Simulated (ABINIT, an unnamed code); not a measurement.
# Excitons of CsH (Fm-3m): kernels and approximations, part 2 of 3

Aim: the absorption spectrum of CsH (Fm-3m) with electron-hole interaction, and what each part of the kernel does.

ABINIT 10.8.3.22 (patched build) and the unnamed code; LDA and many-body steps on it, plane waves. Known limits of the many-body steps: not at the basis limit; no spin-orbit coupling; bindings not settled in the k mesh.

So far. Step 4 (Self-energy, 4×4×4 mesh, 36 bands, screening to 98 eV): The gap on the mesh goes from 1.96 eV to 3.98 eV, a correction of +2.03 eV. Step 5 (Excitons): The lowest state lies at 3.190 eV, 0.793 eV under the direct gap.

The database entry behind the starting cell differs from later determinations by our own check (0.1 to 0.3 % short, probably kX units), so it need not match the best structure at ambient conditions.

## (6) Triplet (no exchange term)

Level of this step: Bethe-Salpeter equation on LDA with a scissors shift, plane waves, norm-conserving pseudopotentials (ABINIT).

The input, run.abi:

```
acell 3*1.0 Angstrom
rprim 
  -0.000000000000 3.188000000000 3.188000000000
  3.188000000000 -0.000000000000 3.188000000000
  3.188000000000 3.188000000000 -0.000000000000
ntypat 2
znucl 55 1
natom 2
typat 1 2
xred 
  0.000000000000 0.000000000000 0.000000000000
  0.500000000000 0.500000000000 0.500000000000
pp_dirpath "pseudos"
pseudos "Cs.upf, H.upf"
ecut 31
ngkpt 4 4 4
nshiftk 1
shiftk 0 0 0
kptopt 1
chksymbreak 0
istwfk *1
occopt 1
irdwfk 1
optdriver 99
bs_calctype 1
mbpt_sciss 2.027 eV
bs_loband 4
nband 8
bs_exchange_term 0
bs_coulomb_term 11
bs_coupling 0
bs_algorithm 1
bs_freq_mesh 0 8 0.05 eV
zcut 0.15 eV
ecuteps 3.6
ecutwfn 15.5
inclvkb 2
irdscr 1
indata_prefix "in"
outdata_prefix "out"
tmpdata_prefix "tmp"
```

Command:

```bash
$ abinit run.abi > log
```

Numbers of over 12 decimals in the logs are rounded to 6 here.

The log of the run:

```text
.Version 10.8.3.22 of ABINIT. v10.8.2 released Aug 2026.

 Symmetries : space group Fm -3 m (#225); Bravais cF (face-center cubic)
[... echo of the input left out ...]
== DATASET  1 ==================================================================
-   mpi_nproc: 1, omp_nthreads: -1 (-1 if OMP is not activated)

--- !DatasetInfo
iteration_state: {dtset: 1, }
dimensions: {natom: 2, nkpt: 8, mband: 8, nsppol: 1, nspinor: 1, nspden: 1, mpw: 1287, }
cutoff_energies: {ecut:  15.5, pawecutdg:  -1.0, }
electrons: {nelect:   1.00000000E+01, charge:   0.00000000E+00, occopt:   1.00000000E+00, tsmear:   1.00000000E-02, }

 Exciton: Calculation of dielectric properties by solving the Bethe-Salpeter equation
 in frequency domain and reciprocal space on a transitions basis set.
 Based on a program developed by L. Reining, V. Olevano, F. Sottile,
 S. Albrecht, and G. Onida. Incorporated in ABINIT by M. Giantomassi.

.Using double precision arithmetic ; gwpc =  8

[... cell and pseudopotentials left out ...]
--------------------------------------------------------------------------------

 ==== K-mesh for the wavefunctions ====
 Number of points in the irreducible wedge :     8
[... list of points left out ...]
 Together with 48 symmetry operations and time-reversal symmetry
 yields    64 points in the full Brillouin Zone.

 ==== Q-mesh for the screening function ====
 Number of points in the irreducible wedge :     8
[... list of points left out ...]
 Together with 48 symmetry operations and time-reversal symmetry
 yields    64 points in the full Brillouin Zone.

 vcoul_init : cutoff-mode = AUXILIARY_FUNCTION
 q-points for optical limit:   1
     1)      0.000010    0.000020    0.000030
 setmesh: FFT mesh size selected  =    24x   24x   24
[...]
Number of electrons calculated from density =    9.9998; Expected =   10.0000
 average of density, n =  0.022867
 r_s =    2.1856
 omega_plasma =   14.5868 [eV]

. Writing resonant excitonic Hamiltonian on file out_BSR; file size=   0.00 [Gb].
 Direct diagonalization of the resonant excitonic Hamiltonian, Matrix size= 384
. Using LAPACK sequential version.
 Excitonic eigenvalues in eV up to n=   32
   3.15073   3.15336   3.20438   3.22275   4.40386   4.41546   4.43877   4.61846
   4.65507   4.67594   4.67967   4.68400   4.70517   4.70661   4.70734   4.70785
   4.76733   4.80152   4.83566   4.89713   4.91638   4.91707   4.92102   4.92262
   4.92326   4.93617   4.94203   4.94629   4.96112   4.96202   4.96289   4.97404

 First excitonic eigenvalue=    3.15 [eV]
 Last  excitonic eigenvalue=   17.31 [eV]

 GW  direct gap       3.98  0.00 [eV]
 EXC direct gap       3.15  0.00 [eV]
 EXC binding energy   0.83  0.00 [eV]

 Excitonic eigenvalues up to the GW energy gap [eV]
  1 (  3.15  0.00)
  2 (  3.15  0.00)
  3 (  3.20  0.00)
  4 (  3.22  0.00)

 Macroscopic dielectric function:
 omega [eV] <KS_RPA_nlf>  <GW_RPA_nlf>  <BSE>
   0.0000   2.9102   0.0000   2.2695   0.0000   2.6283   0.0000
   0.0500   2.9107   0.0027   2.2696   0.0005   2.6285   0.0012
   0.1000   2.9120   0.0055   2.2699   0.0010   2.6291   0.0025
[...]
0.4000   2.9399   0.0233   2.2751   0.0042   2.6415   0.0100
   0.4500   2.9480   0.0267   2.2766   0.0048   2.6450   0.0114

 Writing KS-RPA macroscopic dielectric function without local fields to file: out_RPA_NLF_MDF
 Writing GW-RPA macroscopic dielectric function without local fields to file: out_GW_NLF_MDF
 Writing EXC Macroscopic dielectric function to file: out_EXC_MDF

== END DATASET(S) ==============================================================
================================================================================

 -outvars: echo values of variables after computation  --------
           etotal      0.0000000000E+00
            nband           8
             nkpt           8
          spgroup         225
 [... the other variables as echoed above ...]

 Calculation completed.
```

The lowest triplet lies at 3.151 eV; without spin-orbit coupling triplets are dark, so no spectrum is read.

## (7) Beyond Tamm-Dancoff

Edit run.abi of step 6 so:

```diff
@@ -28,5 +28,5 @@
 nband 8
-bs_exchange_term 0
+bs_exchange_term 1
 bs_coulomb_term 11
-bs_coupling 0
+bs_coupling 1
 bs_algorithm 1
```

Command:

```bash
$ abinit run.abi > log
```

The log of the run:

```text
.Version 10.8.3.22 of ABINIT. v10.8.2 released Aug 2026.

 Symmetries : space group Fm -3 m (#225); Bravais cF (face-center cubic)
[... echo of the input left out ...]
== DATASET  1 ==================================================================
-   mpi_nproc: 1, omp_nthreads: -1 (-1 if OMP is not activated)

--- !DatasetInfo
iteration_state: {dtset: 1, }
dimensions: {natom: 2, nkpt: 8, mband: 8, nsppol: 1, nspinor: 1, nspden: 1, mpw: 1287, }
cutoff_energies: {ecut:  15.5, pawecutdg:  -1.0, }
electrons: {nelect:   1.00000000E+01, charge:   0.00000000E+00, occopt:   1.00000000E+00, tsmear:   1.00000000E-02, }

 Exciton: Calculation of dielectric properties by solving the Bethe-Salpeter equation
 in frequency domain and reciprocal space on a transitions basis set.
 Based on a program developed by L. Reining, V. Olevano, F. Sottile,
 S. Albrecht, and G. Onida. Incorporated in ABINIT by M. Giantomassi.

.Using double precision arithmetic ; gwpc =  8

[... cell and pseudopotentials left out ...]
--------------------------------------------------------------------------------

 ==== K-mesh for the wavefunctions ====
 Number of points in the irreducible wedge :     8
[... list of points left out ...]
 Together with 48 symmetry operations and time-reversal symmetry
 yields    64 points in the full Brillouin Zone.

 ==== Q-mesh for the screening function ====
 Number of points in the irreducible wedge :     8
[... list of points left out ...]
 Together with 48 symmetry operations and time-reversal symmetry
 yields    64 points in the full Brillouin Zone.

 vcoul_init : cutoff-mode = AUXILIARY_FUNCTION
 q-points for optical limit:   1
     1)      0.000010    0.000020    0.000030
 setmesh: FFT mesh size selected  =    24x   24x   24
[...]
q = (  0.000000  1.107151  0.000000) [r.l.u.]
 q = (  0.000000  0.000000  1.107151) [r.l.u.]
 q = (  0.000000  0.958821  0.958821) [r.l.u.]
 q = (  0.958821  0.000000  0.958821) [r.l.u.]
 q = (  0.958821  0.958821  0.000000) [r.l.u.]
 Number of electrons calculated from density =    9.9998; Expected =   10.0000
 average of density, n =  0.022867
 r_s =    2.1856
 omega_plasma =   14.5868 [eV]

. Writing resonant excitonic Hamiltonian on file out_BSR; file size=   0.00 [Gb].
. Writing coupling excitonic Hamiltonian on file out_BSC; file size=   0.00 [Gb].
. Direct diagonalization of the full excitonic Hamiltonian, Matrix size= 768
. Using LAPACK sequential version to solve FHv = ev with H positive definite.
 First excitonic eigenvalue:    3.19 [eV].
 Last  excitonic eigenvalue:   17.32 [eV].

 GW  direct gap       3.98  0.00 [eV]
 EXC direct gap       3.19  0.00 [eV]
 EXC binding energy   0.79  0.00 [eV]

 Excitonic eigenvalues up to the GW energy gap [eV]
385 (  3.19  0.00)
386 (  3.19  0.00)
387 (  3.21  0.00)
388 (  3.24  0.00)

 Macroscopic dielectric function:
 omega [eV] <KS_RPA_nlf>  <GW_RPA_nlf>  <BSE>
   0.0000   2.9102   0.0000   2.2695   0.0000   2.4903   0.0000
   0.0500   2.9107   0.0027   2.2696   0.0005   2.4904   0.0010
   0.1000   2.9120   0.0055   2.2699   0.0010   2.4909   0.0020
[...]
0.4000   2.9399   0.0233   2.2751   0.0042   2.5011   0.0083
   0.4500   2.9480   0.0267   2.2766   0.0048   2.5040   0.0094

 Writing KS-RPA macroscopic dielectric function without local fields to file: out_RPA_NLF_MDF
 Writing GW-RPA macroscopic dielectric function without local fields to file: out_GW_NLF_MDF
 Writing EXC Macroscopic dielectric function to file: out_EXC_MDF

== END DATASET(S) ==============================================================
================================================================================

 -outvars: echo values of variables after computation  --------
           etotal      0.0000000000E+00
            nband           8
             nkpt           8
          spgroup         225
 [... the other variables as echoed above ...]

 Calculation completed.
```

Numbers from this step:

```
direct gap of the transition levels              : 3.983 eV
transitions in the window                        : 384
lowest state                                     : 3.19 eV
binding of the lowest state below the direct gap : 0.7930 eV
Coulomb term of one mesh cell                    : 0.7855 eV
```

The binding is 1.0 times the screened Coulomb term of one mesh cell (0.79 eV), so it is not shown settled.

The lowest state lies at 3.190 eV, 0.793 eV under the direct gap.

## (8) RPA with local fields (no direct term)

Edit run.abi of step 7 so:

```diff
@@ -27,8 +27,8 @@
 bs_loband 4
-nband 8
+nband 11
 bs_exchange_term 1
-bs_coulomb_term 11
-bs_coupling 1
-bs_algorithm 1
-bs_freq_mesh 0 8 0.05 eV
+bs_coulomb_term 0
+bs_coupling 0
+bs_algorithm 2
+bs_freq_mesh 0 10 0.1 eV
 zcut 0.15 eV
@@ -38,2 +38,4 @@
 irdscr 1
+bs_haydock_niter 300
+bs_haydock_tol -0.02 0
 indata_prefix "in"
```

Command:

```bash
$ abinit run.abi > log
```

The log of the run:

```text
.Version 10.8.3.22 of ABINIT. v10.8.2 released Aug 2026.

 Symmetries : space group Fm -3 m (#225); Bravais cF (face-center cubic)
[... echo of the input left out ...]
== DATASET  1 ==================================================================
-   mpi_nproc: 1, omp_nthreads: -1 (-1 if OMP is not activated)

--- !DatasetInfo
iteration_state: {dtset: 1, }
dimensions: {natom: 2, nkpt: 8, mband: 11, nsppol: 1, nspinor: 1, nspden: 1, mpw: 1287, }
cutoff_energies: {ecut:  15.5, pawecutdg:  -1.0, }
[...]
0.1000   3.1980   0.0056   2.5024   0.0011   2.4158   0.0010
   0.2000   3.2035   0.0114   2.5035   0.0022   2.4167   0.0019
[...]
0.8000   3.3291   0.0582   2.5261   0.0093   2.4363   0.0081
   0.9000   3.3707   0.0710   2.5327   0.0106   2.4421   0.0092

== END DATASET(S) ==============================================================
================================================================================

 -outvars: echo values of variables after computation  --------
           etotal      0.0000000000E+00
            nband          11
             nkpt           8
          spgroup         225
 [... the other variables as echoed above ...]

 Calculation completed.
```

This step gave:

```yaml
direct_gap_of_the_transition_levels: 3.983 eV
transitions_in_the_window: 768
```

## (9) Dielectric constant by perturbation theory

This step: unnamed code; DFT, LDA, linear response to an electric field, plane waves, PAW.

ε∞ sets how strongly the crystal screens. Perturbation theory gives it with local fields and without a sum over empty bands.

The input, input.yaml:

```yaml
crystal:
  lattice:
    - [0.0, 3.188, 3.188]
    - [3.188, 0.0, 3.188]
    - [3.188, 3.188, 0.0]
  atoms:
    - { symbol: Cs, position: [0.0, 0.0, 0.0] }
    - { symbol: H, position: [0.5, 0.5, 0.5] }
kpoints:
  mp_grid: { grid: [6, 6, 6] }
hamiltonian:
  xc: lda
scf:
  occupations: { method: fixed }
dielectric: {}
```

Command:

```bash
$ dft run input.yaml --threads 1 --pin off --max-ram 1382MiB --backend cpu --events-out ev --progress --plain --runs-dir out
```

The log of the run:

```text
Engine: dft, aarch64-unknown-linux-gnu
Pseudopotentials: kind: paw
Pseudopotential: Cs, paw, valence charge 9, recommended cutoff 420 eV (normal), Cs.paw
Pseudopotential: H, paw, valence charge 1, recommended cutoff 420 eV (normal), H.paw
Functional definition: SPW92
  exchange = slater_x
  correlation = pw_c
Crystal: 2 atoms, lattice volume = 64.801 Å³
[...]
site 0:
         1.12826    0.00000   -0.00000
        -0.00000    1.12826    0.00000
         0.00000    0.00000    1.12826
    site 1:
        -1.12826   -0.00000    0.00000
         0.00000   -1.12826   -0.00000
        -0.00000   -0.00000   -1.12826
  Z* charge neutrality: 5.531e-4 e pre-enforcement
  solved inside a basis spanned on kpoints, on 6×6×6 k-points, its susceptibility summed on 10×10×10: ε∞ is read to err by 7.3e-3, Z* by 9.7e-3 e (field_mesh: kpoints solves on kpoints); Z* is corrected for what the basis lacks
[key lines of the parts left out:]
SCF converged after 6 iterations
Free energy (F): -5520.891098 eV
Fermi energy:    3.090817 eV
```

Elapsed: 12 s, on 1 thread; peak memory 0.36 GiB.

The field response gives a mean ε∞ of 3.28, which the model screening below takes as its input.

## (10) Model screening

This step: ABINIT 10.8.3.22 (patched build); Bethe-Salpeter equation on LDA with a scissors shift, plane waves, norm-conserving pseudopotentials.

Edit run.abi of step 8 so:

```diff
@@ -29,3 +29,3 @@
 bs_exchange_term 1
-bs_coulomb_term 0
+bs_coulomb_term 21
 bs_coupling 0
@@ -37,3 +37,4 @@
 inclvkb 2
-irdscr 1
+mdf_epsinf 3.28
+irdden 1
 bs_haydock_niter 300
```

Command:

```bash
$ abinit run.abi > log
```

The log of the run:

```text
.Version 10.8.3.22 of ABINIT. v10.8.2 released Aug 2026.

 Symmetries : space group Fm -3 m (#225); Bravais cF (face-center cubic)
[... echo of the input left out ...]
== DATASET  1 ==================================================================
-   mpi_nproc: 1, omp_nthreads: -1 (-1 if OMP is not activated)

--- !DatasetInfo
iteration_state: {dtset: 1, }
dimensions: {natom: 2, nkpt: 8, mband: 11, nsppol: 1, nspinor: 1, nspden: 1, mpw: 1287, }
cutoff_energies: {ecut:  15.5, pawecutdg:  -1.0, }
[...]
0.1000   3.1980   0.0056   2.5024   0.0011   2.7697   0.0021
   0.2000   3.2035   0.0114   2.5035   0.0022   2.7717   0.0041
[...]
0.8000   3.3291   0.0582   2.5261   0.0093   2.8143   0.0178
   0.9000   3.3707   0.0710   2.5327   0.0106   2.8271   0.0206

== END DATASET(S) ==============================================================
================================================================================

 -outvars: echo values of variables after computation  --------
           etotal      0.0000000000E+00
            nband          11
             nkpt           8
          spgroup         225
 [... the other variables as echoed above ...]

 Calculation completed.
```

This step gave:

```
direct gap of the transition levels : 3.983 eV
transitions in the window           : 768
Coulomb term of one mesh cell       : 0.7762 eV
```

## (11) Empty states on the mesh, 4×4×4 mesh, 19 bands

This step: DFT, LDA, plane waves, norm-conserving pseudopotentials.

The input, run.abi:

```
acell 3*1.0 Angstrom
rprim 
  -0.000000000000 3.188000000000 3.188000000000
  3.188000000000 -0.000000000000 3.188000000000
  3.188000000000 3.188000000000 -0.000000000000
ntypat 2
znucl 55 1
natom 2
typat 1 2
xred 
  0.000000000000 0.000000000000 0.000000000000
  0.500000000000 0.500000000000 0.500000000000
pp_dirpath "pseudos"
pseudos "Cs.upf, H.upf"
ecut 31
ngkpt 4 4 4
nshiftk 1
shiftk 0.11 0.21 0.31
kptopt 3
chksymbreak 0
iscf -2
irdden 1
istwfk *1
nband 19
nbdbuf 4
tolwfr 1e-09
nstep 60
prtvol 0
indata_prefix "in"
outdata_prefix "out"
tmpdata_prefix "tmp"
```

Command:

```bash
$ abinit run.abi > log
```

The log of the run:

```text
.Version 10.8.3.22 of ABINIT. v10.8.2 released Aug 2026.

 Symmetries : space group Fm -3 m (#225); Bravais cF (face-center cubic)
[... echo of the input left out ...]
== DATASET  1 ==================================================================
-   mpi_nproc: 1, omp_nthreads: -1 (-1 if OMP is not activated)

--- !DatasetInfo
iteration_state: {dtset: 1, }
dimensions: {natom: 2, nkpt: 64, mband: 19, nsppol: 1, nspinor: 1, nspden: 1, mpw: 3627, }
cutoff_energies: {ecut:  31.0, pawecutdg:  -1.0, }
[...]
-0.72624   -0.22718   -0.22609   -0.22589   -0.00146    0.24342    0.24952    0.25008
   0.26803    0.30728    0.31509    0.36625    0.40028    0.40424    0.41435    0.59001
   0.59187    0.59333    0.65687
 prteigrs : prtvol=0 or 1, do not print more k-points.

== END DATASET(S) ==============================================================
================================================================================

 -outvars: echo values of variables after computation  --------
            nband          19
             nkpt          64
          spgroup         225
 [... the other variables as echoed above ...]

 Calculation completed.
```

This step gave:

| Property | Result |
| --- | --- |
| gap | 2.112 eV |
| k of the valence top | -0.4725, 0.0525, 0.0775 |
| k of the conduction bottom | -0.4725, 0.0525, 0.0775 |
| least direct gap | 2.112 eV |
| k points computed | 64 |
| lowest point of the top converged band, above the valence top | 9.585 eV |

On this mesh the gap is 2.112 eV.

[end of part 2 of 3]

[Paths, hosts, dates, memory and timing lines, banners, echoed tables and standing remarks are left out of the program output.]

[Logs are printed without paths, hosts, clocks, repeated set-up lines and the standing remarks that a program may print on its own settings, such as how far it seeks lower states.]

[Runs of the session that timed out or met a known fault of the program may be left out.]

[Hosts, paths, dates, database ids (printed as entryN), source tags and the programs' standing remarks are cut or masked in the printed files.]

[G0W0 gaps are taken among the corrected bands and points alone; a level outside them can change the order at an edge.]

[Where the unnamed code stands beside ABINIT at settings called matched, ABINIT's density can come from a denser mesh and the files from another edition; pairs whose starting gaps differed by over 0.03 eV were left out, so agreement reads better than it is.]
